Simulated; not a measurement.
# H_i (bond centre, by Se) (0) in a 54-atom cell of ZnSe (F-43m), part 2 of 2

How does the lattice of ZnSe (F-43m) respond to H_i (bond centre, by Se) at charge 0, and which states lie at the filling edge? The model is a cell of 54 host atoms with 1 H put in.

Plane-wave PAW DFT, r2SCAN; relaxation and single points of a defect supercell.

So far: The starting structure; Geometry, r2SCAN.

### Step 3. Levels and charges at this geometry

Level of this step: plane-wave PAW DFT, r2SCAN; single point of a neutral defect supercell on the structure relaxed with r2SCAN; PAW set soft_1.

Defect states can disperse in a cell of this size, so the energy is taken again at a 2×2×2 shifted mesh, on the relaxed structure. This run also reports how far each state near the gap is spread, and the spin density at the nuclei.

The sampling is now a 2×2×2 shifted mesh.

Contents of q0_M1.point/input.yaml:

```yaml
crystal:
  checkpoint: "../q0_M1.relax.run"
  host: checkpoint
basis:
  ecutwfc: 500
  xc_grid: 2
hamiltonian:
  xc: r2scan
  pseudopotentials: { kind: paw, paw: { folder: soft_1 } }
kpoints:
  mp_grid: { grid: [2, 2, 2], shift: [0.5, 0.5, 0.5] }
magnetization:
  spin_polarized: true
  initial_magnetization: 1
  spin_locking: { lock_magnetization: hard }
scf:
  occupations: { method: fermi_dirac, width: 0.01 }
  max_iter: 80
output:
  forces: true
  eigenvalues: true
  charged_corrections:
    epsilon: 7.48
    static_epsilon: 10.54
    defect_position: [0.375, 0.375, 0.541667]
  eigenstates: { localisation: true }
  populations: true
  efg: {}
checkpoint:
  read: "../q0_M1.relax.run"
  write: "../q0_M1.point.run"
  compress: false
  write_wavefunctions: false
  write_every: 100000
```

On the command line:

```sh
dft run input.yaml --threads 4 --pin off --max-ram 15073MiB --backend cpu --events-out ev --progress --plain --runs-dir out
```

Numbers of over 12 decimals in the logs are rounded to 6 here.

What it wrote:

```text
[...]
crystal.checkpoint: the structure is that of <dir>, a `relax` run, at its step 7: its result, under r2scan at a charge of 0 e; 55 atoms read, 0 with a starting moment; crystal.structure_sha256 for this input is
[...]
Crystal: 55 atoms, lattice volume = 1227.092 Å³
Basis set: ecut = 500 eV, 30923 PW (Γ), exchange–correlation on 180×180×180 points (8 copies of the dense FFT grid, shifted against one another)
Bands: 455, of which v1, the nominal top of the filled ones, is band 379 counted from 1 (378 counted from 0)
Symmetry: 1 space group operations
[...]
k-points: 4 of 8 (time reversal used)
[...]
Stability of the state it starts from, as read at its close in the collinear treatment: not read, because the mixer in use, unlike msr1, does not test its closes by its own steps (another_mixer); its run was given moments
Starting moments: Σ|m| = 1 μB on 55 of 55 sites; this step starts from the density that it was given
[...]
SCF iter  12: F=-237762.432886 eV  HF=-237762.432886 eV  |F-HF|=4.98e-9  |Δ(HF+E_count)|=   5.49e-8  Δρ=6.64e-7 (↑6.62e-7 ↓6.64e-7)  dr2=1.23e-8  dr2_τ=4.30e-11  dr2_m=2.24e-10  M=1.000 μB ∫|m|=1.119 μB  ethr=4.75e-12  ⟨swp⟩=3.4  Hψ=10244  notcnv=0
SCF 1 converged in 12 iterations: F = -237762.432886 eV  dr2 = 1.23e-8
[...]
this state was not tested for a lower state beside it, because the mixer in use, unlike msr1, does not test its closes by its own steps (another_mixer; see scf.mixing.algorithm and scf.lower_state_search)
SCF converged after 12 iterations
Magnetization: 1.0000 μB (379.0000 up, 378.0000 down)
Absolute magnetization: 1.1211 μB (∫|ρ↑−ρ↓|, with the PAW one-centre terms)
[...]
Per-site moments (μB) at R_I (Å): [(1.9645209304050338e-5, 1.007334), (0.000569819, 1.007334), (7.17076755142906e-5, 1.009321), [... 52 left out ...]
Free energy (F): -237762.432886 eV
[...]
Internal energy: -237762.432886 eV  (E = F + TS)
E sigma→0 (E₀):  -237762.432886 eV
Fermi energy:    8.362736 (↑ 8.423521, ↓ 7.377360) eV
[...]
--- Forces (eV/Å), atoms counted from 1 ---
  atom   1  Zn    -0.03305110    -0.03305559    -0.03107443
  atom   2  Se     0.02215578     0.02124939     0.02033970
  [... 9 atoms left out ...]
  atom  12  Se     0.04811150    -0.03742598    -0.00935932
  [... 9 atoms left out ...]
  atom  22  Se     0.00872286     0.02887460     0.00923149
  [... 1 atom left out ...]
  atom  24  Se    -0.03866486     0.04862869    -0.00704853
  [... 2 atoms left out ...]
  atom  27  Zn    -0.00807757    -0.00965847     0.01181559
  atom  28  Se    -0.13932646    -0.13913632     0.14920566
  atom  29  Zn    -0.06367478    -0.06409655     0.05364048
  atom  30  Se     0.03586145     0.03892532     0.00870087
  [... 2 atoms left out ...]
  atom  33  Zn    -0.01464220     0.00091024    -0.06434368
  [... 11 atoms left out ...]
  atom  45  Zn     0.00250280    -0.01470531    -0.06267179
  [... 9 atoms left out ...]
  atom  55  H      0.19818171     0.19862195    -0.14617168
  max |Σ_I F_I| component: 6.89e-4 eV/Å
--- PAW observables at the nuclei: V_zz in 10²¹ V/m², potentials from the cell's mean, atoms counted from 1 ---
  [... 22 lines on atoms farther from the defect left out ...]
  atom  12  Se V_zz =    -4.575413   η = 0.3655   by run symmetry: allowed
            electrostatic potential = -4710.018893 V   contact ρ = 269611.562733 e/Å³   contact ρ_s (e/Å³): all electrons +1.083638, valence +1.008798
  [... 18 lines on atoms farther from the defect left out ...]
  atom  22  Se V_zz =    +0.878208   η = 0.6393   by run symmetry: allowed
[...]
atom  24  Se V_zz =    -4.571813   η = 0.3635   by run symmetry: allowed
[...]
atom  27  Zn V_zz =    -1.449075   η = 0.5788   by run symmetry: allowed
[...]
atom  28  Se V_zz =    +8.638214   η = 0.0574   by run symmetry: allowed
[...]
atom  29  Zn V_zz =    -1.338983   η = 0.5881   by run symmetry: allowed
[...]
atom  30  Se V_zz =    -4.040877   η = 0.6459   by run symmetry: allowed
[...]
atom  33  Zn V_zz =    -1.499681   η = 0.8540   by run symmetry: allowed
[...]
atom  45  Zn V_zz =    -1.498384   η = 0.8488   by run symmetry: allowed
[...]
atom  55  H  V_zz =    +1.018606   η = 0.0145   by run symmetry: allowed
[...]
--- Band table (eV; the first three rows and the last of 8) ---
[...]
[... further k-points left out ...]
--- Löwdin populations: 55 sites ---
  site symbol       q [e]    m [muB]
     0     Zn     10.7070     0.0000
     1     Se     17.1100     0.0016
  [... 9 atoms left out ...]
    11     Se     17.1069     0.0419
  [... 9 atoms left out ...]
    21     Se     17.1038    -0.0002
  [... 1 atom left out ...]
    23     Se     17.1069     0.0419
  [... 2 atoms left out ...]
    26     Zn     10.6999    -0.0008
    27     Se     16.8142     0.4195
    28     Zn     10.7390     0.0777
    29     Se     17.1086     0.0303
  [... 2 atoms left out ...]
    32     Zn     10.6992    -0.0008
  [... 11 atoms left out ...]
    44     Zn     10.6991    -0.0008
  [... 9 atoms left out ...]
    54      H      1.2819     0.2611
  spilling = 0.006655 (of n_electrons = 757.000000)
```

Wall time 11 min (4 threads of Arm Neoverse V2, shared host); peak memory 13 GiB; 43 min of CPU time.

The column dr2 measures how far the density is from self-consistency, as an energy; F and HF (Harris–Foulkes) agree once it is small.

Under r2SCAN at a 2×2×2 shifted mesh the largest force component on this structure is 0.20 eV/Å, so it isn't at rest in these settings.

From eigenstates.tsv, first k-point; energies on the run's zero. The participation number counts the atoms that a state is spread over, of 55; bands count from 0.

```csv
spin,band,energy (eV),occupation,participation,largest share on,share
down,372,5.575,1.00,40.4,Se26,0.07
down,373,5.602,1.00,34.6,Se32,0.05
down,374,5.762,1.00,41.8,Se26,0.04
down,375,5.767,1.00,42.2,Se28,0.04
down,376,6.161,1.00,41.3,Se52,0.03
down,377,6.182,1.00,41.5,Se44,0.03
down,378,8.572,0.00,22.7,Se28,0.13
down,379,8.823,0.00,19.5,Se28,0.16
down,380,9.402,0.00,44.5,Zn51,0.03
down,381,9.582,0.00,37.5,Zn49,0.06
down,382,9.778,0.00,46.6,Zn49,0.04
up,373,5.586,1.00,35.3,Se32,0.06
up,374,5.748,1.00,41.8,Se26,0.04
up,375,5.753,1.00,42.6,Se44,0.04
up,376,6.151,1.00,40.9,Se52,0.03
up,377,6.168,1.00,41.6,Se44,0.03
up,378,7.718,1.00,5.7,Se28,0.32
up,379,8.693,0.00,51.9,Zn15,0.03
up,380,9.391,0.00,45.3,Zn35,0.03
up,381,9.566,0.00,39.3,Zn49,0.05
up,382,9.759,0.00,48.7,Zn49,0.04
up,383,9.786,0.00,41.9,Zn17,0.04
```

Under r2SCAN at the first k-point of a 2×2×2 shifted mesh, the highest filled state is spin up, spread over 6 of 55 atoms, and the lowest empty one, 0.85 eV above it, is spin down, spread over 23 of 55 atoms.

Löwdin populations of the atoms near the centre, and their excess over far atoms of the same element, which can also hold differences between inequivalent host sites (the log counts sites from 0):

```csv
atom,distance from the centre (Å),electrons,excess
H55,0.19,1.282,-
Zn29,1.56,10.739,0.033
Se28,1.81,16.814,-0.295
Se30,3.12,17.109,0.000
Se24,3.17,17.107,-0.002
Se12,3.18,17.107,-0.002
Zn45,3.21,10.699,-0.007
Zn33,3.21,10.699,-0.007
```

The largest moments in the atoms' spheres: H55 0.13, Se28 0.10, Se12 0.03, Se24 0.03, Zn29 0.02, Se30 0.02 μB.

Isotropic hyperfine couplings from the contact spin densities (Fermi contact term with core polarisation, no dipolar part), the largest:

```csv
atom,isotope,distance from the centre (Å),contact spin density (e/Å³),A (MHz)
Se28,77Se,1.81,4.13,523.6
Zn29,67Zn,1.56,7.38,306.4
H55,1H,0.19,0.462,305.8
Se12,77Se,3.18,1.08,137.5
Se24,77Se,3.17,1.08,137.4
Se44,77Se,5.11,0.675,85.7
Se32,77Se,5.11,0.675,85.6
Se30,77Se,3.12,0.624,79.2
Se26,77Se,5.15,0.406,51.5
Zn7,67Zn,5.10,0.473,19.7
```

From the caveats of place-levels on the r2SCAN run of this state at a 2×2×2 shifted mesh, each cut to its opening words:

- charge 0 (1 μB): its displacements don't fall off away from the defect: farther atoms stand 0.017 Å off the host's places
- charge 0 (1 μB): flagged: stability check not made

### Step 4. Outcome

```json
{
 "charge": "0",
 "total moment": "1.00 μB, locked in the input",
 "energy gained in the first finished relaxation of this state as set up": "4.26 eV, from the start as set up",
 "largest displacement from the places given at the start": "0.58 Å",
 "neighbours of H55": "Zn 1.64, Se 1.74, Zn 3.03, Se 3.17, Se 3.17, Zn 3.23, Zn 3.23 Å",
 "highest filled state at the first k-point": "spin up, spread over 6 of 55 atoms",
 "lowest empty state at the first k-point": "0.85 eV above it, spin down, spread over 23 of 55 atoms"
}
```

**Reading.** At charge 0 the cell relaxes by 4.26 eV from its start (a figure that depends in part on that start) in its first finished relaxation; after the last one (r2SCAN) atoms stand up to 0.58 Å from the places given at the start; at the first k-point the highest filled state is spread over 6 of 55 atoms and the lowest empty one lies 0.85 eV above it. place-levels (r2SCAN) holds charge 0 at 1 μB, and puts (+1/0) at 1.96 eV (no change of the lowest state) and (0/−1) at 0.68 eV (no change of the lowest state) above the valence top, with a gap of 1.86 eV. The energy fell by 4.261 eV from the randomly displaced start; against the sites as typed, Se28 ends farthest off, by 0.58 Å, once the mean shift is taken out. Keep in mind: r2SCAN makes the gap too small and tends to spread out bound carriers; force components of up to 0.20 eV/Å remain in a run at the final settings.

[Logs are printed without paths, hosts, clocks, repeated set-up lines and the standing remarks that a program may print on its own settings, such as how far it seeks lower states.]

[Hosts, paths, dates, database ids (printed as entryN), source tags and the programs' standing remarks are cut or masked in the printed files.]

[A defect's name tells the site on which it was built; relaxed atoms can leave that site.]

[For some hosts the program warned that the k-mesh of the response run may be too coarse for force constants and the static dielectric constant; such warnings are not shown here.]
